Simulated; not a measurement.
**Mg (Im-3m, 1 atom in the cell): phonons up a ladder of methods**

Which level is worth its cost for the vibrations of Mg (Im-3m, 1 atom in the cell)?

Calculated with an electronic-structure code; DFT PBEsol, scalar-relativistic, plane waves, PAW, in the first sound run; inputs show where later runs differ.

Most raw output is cut from this account.

This is not the structure that Mg takes at ambient pressure and room temperature (hexagonal, No. 194); it is a model or a phase of other conditions.

### 1. Set-up

The structure is cubic, space group Im-3m (No. 229). Conventional cell: a = 3.546 Å, b = 3.546 Å, c = 3.546 Å, α = 90.00°, β = 90.00°, γ = 90.00°. Nearest to Mg lie 8 Mg at 3.07 Å.

As a file:

```cif
data_structure
_symmetry_space_group_name_H-M 'Im-3m'
_symmetry_Int_Tables_number 229
_cell_length_a 3.5455
_cell_length_b 3.5455
_cell_length_c 3.5455
_cell_angle_alpha 90.000
_cell_angle_beta 90.000
_cell_angle_gamma 90.000
_cell_volume 44.57
loop_
_atom_site_label
_atom_site_type_symbol
_atom_site_symmetry_multiplicity
_atom_site_Wyckoff_symbol
_atom_site_fract_x
_atom_site_fract_y
_atom_site_fract_z
_atom_site_occupancy
Mg1 Mg 2 a 0.00000 0.00000 0.00000 1
```

### 2. Bringing the structure to rest

The cell and atoms are relaxed, since residual forces and stress would shift the frequencies.

input.yaml reads:

```yaml
crystal:
  lattice:
    - [-1.7727644967, 1.7727644967, 1.7727644967]
    - [1.7727644967, -1.7727644967, 1.7727644967]
    - [1.7727644967, 1.7727644967, -1.7727644967]
  atoms:
    - { symbol: Mg, position: [0.0, 0.0, 0.0] }
kpoints:
  mp_grid: { grid: [14, 14, 14] }
hamiltonian:
  xc: pbesol
scf:
  occupations: { method: gaussian, width: 0.1 }
output:
  forces: true
  stress: true
  eigenvalues: true
  write_density: true
  write_potential: true
  elf: true
  volumetric_format: npy
relax:
  adjacent_minimum: "off"
  f_tol: 0.005
  max_steps: 80
  cell: { stress_tol: 0.05 }
```

Started as:

```sh
dft run input.yaml --threads 4 --pin off --max-ram 7168MiB --backend cpu --events-out ev --progress --plain --runs-dir out
```

Elapsed: 1.5 s, on 4 threads of Arm Neoverse V2, shared host; peak memory 0.28 GiB.

Relaxation path:

```
step  energy less that of the first step (eV)  largest force component (eV/Å)  pressure (GPa)  volume (Å³)
   1                                   0.0000                          0.0000            0.34        22.29
   2                                  -0.0002                          0.0000            0.08        22.44
   3                                  -0.0002                          0.0000            0.00        22.49
  4*                                  -0.0002                          0.0000            0.00        22.49
```

Relaxation steps marked * repeat the geometry before them on a plane-wave basis chosen anew for their cell, so energy and pressure can jump there.

```
conventional cell, symmetrised  before  after  change
                         a (Å)   3.546  3.556  +0.3 %
                         b (Å)   3.546  3.556  +0.3 %
                         c (Å)   3.546  3.556  +0.3 %
              volume (Å³/atom)   22.29  22.49  +0.9 %
```

The relaxed structure:

```
Mg
1.0
    -1.77811    1.77811    1.77811
     1.77811   -1.77811    1.77811
     1.77811    1.77811   -1.77811
Mg
1
Cartesian
  0.0000 0.0000 0.0000
```

Numbers from this step:

```yaml
pressure: 9.75e-4 GPa
volume_per_atom: 22.49 Å³
gap_on_the_k_mesh: 0 eV
```

ELF in the ac plane of the conventional cell at fractional y = 0.000, with atoms of Mg within 0.2 Å of it. It is the smooth field of the valence electrons, not physical close to the nuclei.

Values, 14 rows by 14 columns, each cell a mean:
```
0.31 0.37 0.32 0.12 0.15 0.40 0.51 0.53 0.49 0.30 0.10 0.17 0.38 0.36
0.39 0.35 0.20 0.10 0.21 0.45 0.53 0.54 0.51 0.38 0.14 0.09 0.27 0.38
0.20 0.15 0.08 0.16 0.36 0.51 0.54 0.54 0.54 0.47 0.28 0.10 0.09 0.17
0.09 0.12 0.19 0.33 0.48 0.54 0.54 0.54 0.54 0.53 0.44 0.28 0.14 0.10
0.28 0.32 0.41 0.49 0.54 0.55 0.54 0.54 0.54 0.55 0.53 0.47 0.38 0.30
0.48 0.50 0.52 0.54 0.54 0.54 0.54 0.53 0.54 0.54 0.54 0.54 0.51 0.49
0.53 0.53 0.54 0.54 0.54 0.54 0.53 0.53 0.53 0.54 0.54 0.54 0.54 0.53
0.51 0.52 0.53 0.54 0.54 0.54 0.53 0.53 0.54 0.54 0.54 0.54 0.53 0.51
0.38 0.41 0.48 0.52 0.54 0.54 0.54 0.54 0.54 0.55 0.54 0.51 0.45 0.40
0.12 0.16 0.26 0.41 0.51 0.54 0.54 0.54 0.54 0.54 0.48 0.36 0.21 0.15
0.13 0.10 0.09 0.21 0.41 0.52 0.54 0.54 0.54 0.49 0.33 0.16 0.10 0.12
0.36 0.29 0.13 0.09 0.26 0.48 0.53 0.54 0.52 0.41 0.19 0.08 0.20 0.32
0.35 0.40 0.29 0.10 0.16 0.41 0.52 0.53 0.50 0.32 0.12 0.15 0.35 0.37
0.23 0.35 0.36 0.13 0.12 0.38 0.51 0.53 0.48 0.28 0.09 0.20 0.39 0.31
```
Columns run along a (3.6 Å), rows up along c (3.6 Å), edges of the conventional cell, whose origin can differ from the input's. Atoms in or near the plane, at fractional coordinates: Mg at (0.00, 0.00).

Valence density in the ac plane of the conventional cell at fractional y = 0.000, with atoms of Mg within 0.2 Å of it. It is the smooth field of the valence electrons, not physical close to the nuclei.

Values in e/Å³, 14 rows by 14 columns, each cell a mean:
```
20 11  2  0  0  0  0  0  0  0  0  0  5 15
 7  4  1  0  0  0  0  0  0  0  0  0  1  5
 1  0  0  0  0  0  0  0  0  0  0  0  0  0
 0  0  0  0  0  0  0  0  0  0  0  0  0  0
 0  0  0  0  0  0  0  0  0  0  0  0  0  0
 0  0  0  0  0  0  0  0  0  0  0  0  0  0
 0  0  0  0  0  0  0  0  0  0  0  0  0  0
 0  0  0  0  0  0  0  0  0  0  0  0  0  0
 0  0  0  0  0  0  0  0  0  0  0  0  0  0
 0  0  0  0  0  0  0  0  0  0  0  0  0  0
 0  0  0  0  0  0  0  0  0  0  0  0  0  0
 3  2  0  0  0  0  0  0  0  0  0  0  1  2
16  9  2  0  0  0  0  0  0  0  0  0  4 11
28 16  3  0  0  0  0  0  0  0  0  1  7 20
```
Columns run along a (3.6 Å), rows up along c (3.6 Å), edges of the conventional cell, whose origin can differ from the input's. Atoms in or near the plane, at fractional coordinates: Mg at (0.00, 0.00).

Electrostatic potential energy in the ac plane of the conventional cell at fractional y = 0.000, with atoms of Mg within 0.2 Å of it. With pseudopotentials it is smooth inside the atoms' cores, unlike the true potential.

Ten even steps from '0' (-65 eV) to '9' (8 eV), each cell a mean:
```
00589999998730
23689999999853
67899999999887
88999999999998
99999999999999
99999999999999
99999999999999
99999999999999
99999999999999
99999999999999
78899999999988
45789999999865
01589999998730
00479999998620
```
Columns run along a (3.6 Å; values clipped at the 3rd and 97th percentile), rows up along c (3.6 Å), edges of the conventional cell, whose origin can differ from the input's. Atoms in or near the plane, at fractional coordinates: Mg at (0.00, 0.00).

In this step the volume went from 22.29 to 22.49 Å³/atom.

### 3. Relaxing to small forces for the phonons

Phonons need a cell at rest on their own settings, so the relaxation is repeated with tight tolerances on forces and stress on the k mesh and occupations of the first response run.

input.yaml reads:

```yaml
crystal:
  lattice:
    - [-1.778107963, 1.778107963, 1.778107963]
    - [1.778107963, -1.778107963, 1.778107963]
    - [1.778107963, 1.778107963, -1.778107963]
  atoms:
    - { symbol: Mg, position: [0.0, 0.0, 0.0] }
kpoints:
  mp_grid: { grid: [16, 16, 16] }
hamiltonian:
  xc: pbesol
scf:
  occupations: { method: methfessel_paxton, width: 0.15 }
output:
  forces: true
  stress: true
  eigenvalues: true
relax:
  adjacent_minimum: "off"
  f_tol: 0.001
  max_steps: 60
  cell: { stress_tol: 0.01 }
```

It took 1.4 s on 4 threads; peak memory 0.29 GiB.

Little changed from the start: no atom moved by 0.005 Å and no cell edge by 0.1 %.

This step gave:

* pressure: 0.002684 GPa

The forces vanish by symmetry and the pressure is 0.003 GPa, within the tolerances set. The cell now holds 22.49 Å³/atom.

### 4. Phonons at this level, cutoff 420 eV, task phonons by linear response

Phonons at the base level, against which the other rungs are read.

input.yaml reads:

```yaml
crystal:
  lattice:
    - [-1.7782484338, 1.7782484338, 1.7782484338]
    - [1.7782484338, -1.7782484338, 1.7782484338]
    - [1.7782484338, 1.7782484338, -1.7782484338]
  atoms:
    - { symbol: Mg, position: [0.0, 0.0, 0.0] }
kpoints:
  mp_grid: { grid: [16, 16, 16] }
hamiltonian:
  xc: pbesol
scf:
  occupations: { method: methfessel_paxton, width: 0.15 }
output:
  eigenvalues: true
phonons:
  method: dfpt
  qmesh: [4, 4, 4]
  temperatures: { t_max: 1000, t_step: 50 }
  qpath:
    path:
      - [[0.0, 0.0, 0.0], [0.5, -0.5, 0.5], [0.0, 0.0, 0.5], [0.0, 0.0, 0.0], [0.25, 0.25, 0.25], [0.5, -0.5, 0.5]]
      - [[0.25, 0.25, 0.25], [0.0, 0.0, 0.5]]
    npoints: 10
```

Elapsed: 55 s, on 4 threads; peak memory 1.8 GiB.

Numbers from this step:

```
sum-rule residual before enforcement                    : 1.62e-6 eV/Å²
lowest frequency on the path                            : -31.59 cm⁻¹
highest frequency on the path or at a solved wavevector : 255.8 cm⁻¹
lowest mode on the q mesh (acoustic modes at Γ apart)   : -31.51 cm⁻¹
```

Interpolated from a 4×4×4 q mesh. The phonon branches at the labelled points (cm⁻¹):

```
    point  branch 1  branch 2  branch 3
        Γ         0         0         0
  halfway       172       172       174
        H       238       238       238
  halfway       171       212       247
        N       -32       185       256
  halfway       -14       132       182
        Γ         0         0         0
  halfway        96        96       212
        P       176       176       176
  halfway       144       226       226
        H       238       238       238
jump to P       176       176       176
  halfway        91       181       231
        N       -32       185       256
```

Acoustic zeros apart, the lowest mode solved is imaginary, 31.5i cm⁻¹, so the energy falls along it.

### 5. Relaxation at the next level, cutoff 420 eV, level LDA, PAW

LDA is the simplest rung. It overbinds, so a smaller cell is to be expected. The cell is relaxed at this level first, starting from the base cell; the level goes from PBEsol, PAW to LDA, PAW.

This step: DFT LDA, scalar-relativistic, plane waves, PAW.

input.yaml, the sections that differ from step 4:

```yaml
hamiltonian:
  xc: lda
output:
  forces: true
  stress: true
  eigenvalues: true
relax:
  adjacent_minimum: "off"
  f_tol: 0.001
  max_steps: 60
  cell: { stress_tol: 0.01 }
# crystal, kpoints, scf: as in step 4
# phonons: removed
```

It took 2.3 s on 4 threads; peak memory 0.29 GiB.

Relaxation path:

```
step  energy less that of the first step (eV)  largest force component (eV/Å)  pressure (GPa)  volume (Å³)
   1                                   0.0000                          0.0000           -1.44        22.49
   2                                  -0.0039                          0.0000           -0.42        21.84
   3                                  -0.0042                          0.0000            0.03        21.58
   4                                  -0.0042                          0.0000            0.00        21.59
  5*                                  -0.0042                          0.0000            0.00        21.59
```

Relaxation steps marked * repeat the geometry before them on a plane-wave basis chosen anew for their cell, so energy and pressure can jump there.

```
conventional cell, symmetrised  before  after  change
                         a (Å)   3.556  3.508  -1.4 %
                         b (Å)   3.556  3.508  -1.4 %
                         c (Å)   3.556  3.508  -1.4 %
              volume (Å³/atom)   22.49  21.59  -4.0 %
```

Final coordinates:

```xyz
1
Lattice="-1.7542 1.7542 1.7542 1.7542 -1.7542 1.7542 1.7542 1.7542 -1.7542" Properties=species:S:1:pos:R:3 pbc="T T T"
Mg    0.0000    0.0000    0.0000
```

This step gave:

```yaml
pressure: -7.54e-4 GPa
volume_per_atom: 21.59 Å³
```

The volume is 21.59 Å³/atom, -4.0 % against the base level.

The cell shrank by 4.0 % in volume.

### 6. Phonons at this level, cutoff 420 eV, task phonons by linear response (run 2)

Phonons at this level's own cell.

input.yaml reads:

```yaml
crystal:
  lattice:
    - [-1.7542245431, 1.7542245431, 1.7542245431]
    - [1.7542245431, -1.7542245431, 1.7542245431]
    - [1.7542245431, 1.7542245431, -1.7542245431]
  atoms:
    - { symbol: Mg, position: [0.0, 0.0, 0.0] }
kpoints:
  mp_grid: { grid: [16, 16, 16] }
hamiltonian:
  xc: lda
scf:
  occupations: { method: methfessel_paxton, width: 0.15 }
output:
  eigenvalues: true
phonons:
  method: dfpt
  qmesh: [4, 4, 4]
  temperatures: { t_max: 1000, t_step: 50 }
  qpath:
    path:
      - [[0.0, 0.0, 0.0], [0.5, -0.5, 0.5], [0.0, 0.0, 0.5], [0.0, 0.0, 0.0], [0.25, 0.25, 0.25], [0.5, -0.5, 0.5]]
      - [[0.25, 0.25, 0.25], [0.0, 0.0, 0.5]]
    npoints: 10
```

Elapsed: 53 s, on 4 threads; peak memory 1.7 GiB.

Interpolated from a 4×4×4 q mesh. The phonon branches at the labelled points (cm⁻¹):

```
    point  branch 1  branch 2  branch 3
        Γ         0         0         0
  halfway       174       174       178
        H       242       242       242
  halfway       174       214       251
        N       -34       188       260
  halfway       -17       134       185
        Γ         0         0         0
  halfway        96        96       216
        P       179       179       179
  halfway       146       230       230
        H       242       242       242
jump to P       179       179       179
  halfway        92       183       235
        N       -34       188       260
```

The highest frequency on the path or at a solved wavevector is 260.1 cm⁻¹, +4.3 cm⁻¹ against the base run, at a volume -4.0 % from the base. Acoustic zeros apart, the lowest mode solved is imaginary, 34.5i cm⁻¹, so the energy falls along it.

### 7. Relaxation at the next level, cutoff 500 eV, level r2SCAN+rVV10, PAW

The meta-GGA r2SCAN uses the kinetic energy density and often gives cells nearer experiment than a GGA. The rVV10 kernel adds long-range dispersion to the meta-GGA, which matters where layers or molecules are weakly bound. The cell is relaxed at this level first, starting from the base cell; the level goes from PBEsol, PAW to r2SCAN+rVV10, PAW, with a cutoff of 500 eV. More than one thing changes, so a shift can't be laid on one alone.

This step: DFT r2SCAN+rVV10, scalar-relativistic, plane waves, PAW.

input.yaml reads:

```yaml
crystal:
  lattice:
    - [-1.7782484338, 1.7782484338, 1.7782484338]
    - [1.7782484338, -1.7782484338, 1.7782484338]
    - [1.7782484338, 1.7782484338, -1.7782484338]
  atoms:
    - { symbol: Mg, position: [0.0, 0.0, 0.0] }
kpoints:
  mp_grid: { grid: [16, 16, 16] }
hamiltonian:
  xc: r2scan
  dispersion: rvv10
scf:
  occupations: { method: methfessel_paxton, width: 0.15 }
output:
  forces: true
  stress: true
  eigenvalues: true
relax:
  adjacent_minimum: "off"
  f_tol: 0.001
  max_steps: 60
  cell: { stress_tol: 0.01 }
```

Elapsed: 4.2 s, on 4 threads; peak memory 0.41 GiB; 15 s of CPU time.

The steps of the relaxation:

```
step  energy less that of the first step (eV)  largest force component (eV/Å)  pressure (GPa)  volume (Å³)
   1                                   0.0000                          0.0000           -0.16        22.49
   2                                  -0.0001                          0.0000           -0.03        22.42
   3                                  -0.0001                          0.0000            0.00        22.40
  4*                                   0.0000                          0.0000            0.00        22.40
```

Relaxation steps marked * repeat the geometry before them on a plane-wave basis chosen anew for their cell, so energy and pressure can jump there.

```
conventional cell, symmetrised  before  after  change
                         a (Å)   3.556  3.552  -0.1 %
                         b (Å)   3.556  3.552  -0.1 %
                         c (Å)   3.556  3.552  -0.1 %
              volume (Å³/atom)   22.49  22.40  -0.4 %
```

The relaxed structure:

```cif
data_structure
_symmetry_space_group_name_H-M 'P 1'
_symmetry_Int_Tables_number 1
_cell_length_a 3.0757
_cell_length_b 3.0757
_cell_length_c 3.0757
_cell_angle_alpha 109.471
_cell_angle_beta 109.471
_cell_angle_gamma 109.471
_cell_volume 22.40
loop_
_atom_site_label
_atom_site_type_symbol
_atom_site_fract_x
_atom_site_fract_y
_atom_site_fract_z
_atom_site_occupancy
Mg1 Mg 0.00000 0.00000 0.00000 1
```

The volume is 22.40 Å³/atom, -0.4 % against the base level.

The cell shrank by 0.4 % in volume.

### 8. Phonons at this level, cutoff 500 eV, task phonons by finite displacements

Phonons at this level's own cell. They come from finite displacements.

input.yaml, the sections that differ from step 7:

```yaml
crystal:
  lattice:
    - [-1.7757620028, 1.7757620028, 1.7757620028]
    - [1.7757620028, -1.7757620028, 1.7757620028]
    - [1.7757620028, 1.7757620028, -1.7757620028]
  atoms:
    - { symbol: Mg, position: [0.0, 0.0, 0.0] }
output:
  eigenvalues: true
phonons:
  method: fd
  qmesh: [4, 4, 4]
  temperatures: { t_max: 1000, t_step: 50 }
  qpath:
    path:
      - [[0.0, 0.0, 0.0], [0.5, -0.5, 0.5], [0.0, 0.0, 0.5], [0.0, 0.0, 0.0], [0.25, 0.25, 0.25], [0.5, -0.5, 0.5]]
      - [[0.25, 0.25, 0.25], [0.0, 0.0, 0.5]]
    npoints: 10
# kpoints, hamiltonian, scf: as in step 7
# relax: removed
```

Run time: 4.6 min. Hardware: 4 threads; peak memory 2.4 GiB; 18 min of CPU time.

The highest frequency on the path or at a solved wavevector is 269.9 cm⁻¹, +14.1 cm⁻¹ against the base run, at a volume -0.4 % from the base. Acoustic zeros apart, the lowest mode solved is real, 20.7 cm⁻¹.

### 9. Relaxation at the next level, cutoff 500 eV, level r2SCAN, PAW

The meta-GGA r2SCAN uses the kinetic energy density and often gives cells nearer experiment than a GGA. The cell is relaxed at this level first, starting from the base cell; the level goes from PBEsol, PAW to r2SCAN, PAW, with a cutoff of 500 eV.

This step: DFT r2SCAN, scalar-relativistic, plane waves, PAW.

input.yaml, the sections that differ from step 8:

```yaml
crystal:
  lattice:
    - [-1.7782484338, 1.7782484338, 1.7782484338]
    - [1.7782484338, -1.7782484338, 1.7782484338]
    - [1.7782484338, 1.7782484338, -1.7782484338]
  atoms:
    - { symbol: Mg, position: [0.0, 0.0, 0.0] }
hamiltonian:
  xc: r2scan
output:
  forces: true
  stress: true
  eigenvalues: true
relax:
  adjacent_minimum: "off"
  f_tol: 0.001
  max_steps: 60
  cell: { stress_tol: 0.01 }
# kpoints, scf: as in step 8
# phonons: removed
```

Elapsed: 2.7 s, on 4 threads; peak memory 0.36 GiB; 9.6 s of CPU time.

Little changed from the start: no atom moved by 0.005 Å and no cell edge by 0.1 %.

The volume is 22.50 Å³/atom, +0.1 % against the base level.

(Part 1 of 2 ends here.)

[Logs are printed without paths, hosts, clocks, repeated set-up lines and the standing remarks that a program may print on its own settings, such as how far it seeks lower states.]

[Hosts, paths, dates, database ids (printed as entryN), source tags and the programs' standing remarks are cut or masked in the printed files.]
